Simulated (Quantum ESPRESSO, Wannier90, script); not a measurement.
# TB2J couplings of MnRh against self-consistent energies, part 2 of 2

How well do couplings taken about one state of MnRh predict the energy of another order?

Quantum ESPRESSO, Wannier90 and TB2J; PBE, plane waves, collinear spins.

So far. Step 2 (The magnetic state): The run ends ferromagnetic, in the typed pattern.

## 8. Order with parallel moments +

Level of this step: PBE plane-wave DFT, collinear spins, PseudoDojo norm-conserving scalar-relativistic potentials (Quantum ESPRESSO).

Each order is converged on its own, with no rigid moments, to test what the couplings predict.

Input file order.in:

```
&control
  calculation = 'scf', prefix = 'w', outdir = './tmp', pseudo_dir = './pseudo'
/
&system
  ibrav = 0, nat = 2, ntyp = 2
  ecutwfc = 82
  occupations = 'smearing', smearing = 'fd', degauss = 0.003675
  nspin = 2
  starting_magnetization(1) = 0.350
/
&electrons
  conv_thr = 1e-07, mixing_beta = 0.25, mixing_mode = 'local-TF', electron_maxstep = 100
/
CELL_PARAMETERS angstrom
 2.77892965 0.00000000 0.00000000
 0.00000000 2.77892965 0.00000000
 0.00000000 0.00000000 3.56000000
ATOMIC_SPECIES
 Mn 1.0 Mn.upf
 Rh 1.0 Rh.upf
ATOMIC_POSITIONS crystal
 Mn 0.00000000 0.00000000 0.00000000
 Rh 0.50000000 0.50000000 0.50000000
K_POINTS automatic
 11 11 9 0 0 0
```

Launch:

```bash
OMP_NUM_THREADS=1 mpirun -n 4 pw.x -nk 4 -in order.in > order.out
```

Log:

```text
[excerpt: banner, timings and solver notes left out]
[banner, memory and clock lines left out]
     bravais-lattice index     =            0
     lattice parameter (alat)  =       5.2514  a.u.
     unit-cell volume          =     185.5247 (a.u.)^3
     number of atoms/cell      =            2
     number of atomic types    =            2
     number of electrons       =        32.00
[...]
xc contribution           =     -74.51712937 Ry
     ewald contribution        =    -327.32458585 Ry
     total magnetization       =     3.58 Bohr mag/cell
     absolute magnetization    =     3.71 Bohr mag/cell
     convergence has been achieved in  11 iterations
     XML data file, charge density, pseudopotentials, collected wavefunctions
                                        0.00s GPU  (    1785 calls)
                                        0.00s GPU  (    1785 calls)
[key lines of the parts left out:]
!    total energy              =    -452.42827083 Ry
the Fermi energy is    19.1295 ev
```

Wall time 25 s (4 MPI ranks of Arm Neoverse V2, shared host); 100 s of CPU time.

The typed signs were kept, and the largest moment is 3.37 μB.

## 9. Order antiferro q=(0,1/2,0) +−

The next order is run with the same settings on a mesh of roughly like spacing.

Input file order.in:

```
&control
  calculation = 'scf', prefix = 'w', outdir = './tmp', pseudo_dir = './pseudo'
/
&system
  ibrav = 0, nat = 4, ntyp = 3
  ecutwfc = 82
  occupations = 'smearing', smearing = 'fd', degauss = 0.003675
  nspin = 2
  starting_magnetization(1) = 0.350
  starting_magnetization(2) = -0.350
/
&electrons
  conv_thr = 1e-07, mixing_beta = 0.25, mixing_mode = 'local-TF', electron_maxstep = 100
/
CELL_PARAMETERS angstrom
 2.77892965 0.00000000 0.00000000
 0.00000000 5.55785930 0.00000000
 0.00000000 0.00000000 3.56000000
ATOMIC_SPECIES
 Mn1 1.0 Mn.upf
 Mn2 1.0 Mn.upf
 Rh 1.0 Rh.upf
ATOMIC_POSITIONS crystal
 Mn1 0.00000000 0.00000000 0.00000000
 Mn2 0.00000000 0.50000000 0.00000000
 Rh 0.50000000 0.25000000 0.50000000
 Rh 0.50000000 0.75000000 0.50000000
K_POINTS automatic
 11 6 9 0 0 0
```

Log:

```text
[excerpt: banner, timings and solver notes left out]
[banner, memory and clock lines left out]
     bravais-lattice index     =            0
     lattice parameter (alat)  =       5.2514  a.u.
     unit-cell volume          =     371.0494 (a.u.)^3
     number of atoms/cell      =            4
     number of atomic types    =            3
     number of electrons       =        64.00
[...]
xc contribution           =    -149.02375861 Ry
     ewald contribution        =    -654.64917169 Ry
     total magnetization       =     0.00 Bohr mag/cell
     absolute magnetization    =     7.17 Bohr mag/cell
     convergence has been achieved in  12 iterations
     XML data file, charge density, pseudopotentials, collected wavefunctions
                                        0.00s GPU  (    2871 calls)
                                        0.00s GPU  (    2871 calls)
[key lines of the parts left out:]
!    total energy              =    -904.87544603 Ry
the Fermi energy is    18.9882 ev
```

The job ended after 2.4 min (4 MPI ranks; 9.6 min of CPU time).

The typed signs were kept, and the largest moment is 3.33 μB.

## 10. Order antiferro q=(1/2,1/2,0) +−

The next order is run with the same settings on a mesh of roughly like spacing.

This run holds the same structure in another cell (a 2.779 → 5.558 Å, b 5.558 → 3.930 Å, γ 90.0 → 45.0°).

Changes to order.in since step 9:

```diff
@@ -15,4 +15,4 @@
 CELL_PARAMETERS angstrom
- 2.77892965 0.00000000 0.00000000
- 0.00000000 5.55785930 0.00000000
+ 5.55785930 0.00000000 0.00000000
+ 2.77892965 2.77892965 0.00000000
  0.00000000 0.00000000 3.56000000
@@ -24,6 +24,6 @@
  Mn1 0.00000000 0.00000000 0.00000000
- Mn2 0.00000000 0.50000000 0.00000000
- Rh 0.50000000 0.25000000 0.50000000
- Rh 0.50000000 0.75000000 0.50000000
+ Mn2 0.50000000 0.00000000 0.00000000
+ Rh 0.00000000 0.50000000 0.50000000
+ Rh 0.50000000 0.50000000 0.50000000
 K_POINTS automatic
- 11 6 9 0 0 0
+ 11 11 9 0 0 0
```

Log:

```text
[excerpt: banner, timings and solver notes left out]
[banner, memory and clock lines left out]
     bravais-lattice index     =            0
     lattice parameter (alat)  =      10.5028  a.u.
     unit-cell volume          =     371.0494 (a.u.)^3
     number of atoms/cell      =            4
     number of atomic types    =            3
     number of electrons       =        64.00
[...]
xc contribution           =    -148.92626552 Ry
     ewald contribution        =    -654.64917169 Ry
     total magnetization       =    -0.00 Bohr mag/cell
     absolute magnetization    =     7.28 Bohr mag/cell
     convergence has been achieved in  12 iterations
     XML data file, charge density, pseudopotentials, collected wavefunctions
                                        0.00s GPU  (    2357 calls)
                                        0.00s GPU  (    2357 calls)
[key lines of the parts left out:]
!    total energy              =    -904.90827581 Ry
the Fermi energy is    19.0165 ev
```

Run time: 2.7 min. Hardware: 4 MPI ranks.

The typed signs were kept, and the largest moment is 3.28 μB.

## 11. The test

With E = −Σ J e·e over ordered pairs, the couplings give each order's energy by summing J times the product of the signs. Wavevectors q are fractions of the reciprocal vectors of the primitive cell. Both columns are counted from the first order, in meV a magnetic atom.

```csv
order,largest moment (μB),self-consistent,from the couplings
ferro +,3.37,0.0,0.0
"antiferro q=(0,1/2,0) +−",3.33,-128.6,-110.2
"antiferro q=(1/2,1/2,0) +−",3.28,-351.9,-406.3
```

## 12. Summary of results

| Property | Result |
| --- | --- |
| energy of antiferro q=(0,1/2,0) +− above the first order | -128.6 meV self-consistent, -110.2 meV from the couplings |
| energy of antiferro q=(1/2,1/2,0) +− above the first order | -351.9 meV self-consistent, -406.3 meV from the couplings |

**Reading.** For antiferro q=(0,1/2,0) +− the couplings predict -110.2 meV and the self-consistent runs give -128.6 meV, a ratio of 0.86. For antiferro q=(1/2,1/2,0) +− the couplings predict -406.3 meV and the self-consistent runs give -351.9 meV, a ratio of 1.15. Of the orders run, antiferro q=(1/2,1/2,0) +− lies lowest. The couplings were taken on one mesh alone. The couplings reach to 7.9 Å, describe small rotations about one state, and rest on the on-site splitting alone; TB2J also has known faults with misplaced Wannier centres. Other orders than these were not tried.

[Logs and program files are shortened in this print: banners, set-up blocks, solver, clock and traceback lines can be left out without a mark of their own.]

[Logs are printed without paths, hosts, clocks, repeated set-up lines and the standing remarks that a program may print on its own settings, such as how far it seeks lower states.]

[Hosts, paths, dates, database ids (printed as entryN), source tags and the programs' standing remarks are cut or masked in the printed files.]

[Where a cell is said to come from a database of computed structures, the database is the Materials Project.]

[Lattice constants of own cells that a recipe calls measured were typed without a cited source.]

[This study's Quantum ESPRESSO runs used version 7.5.]
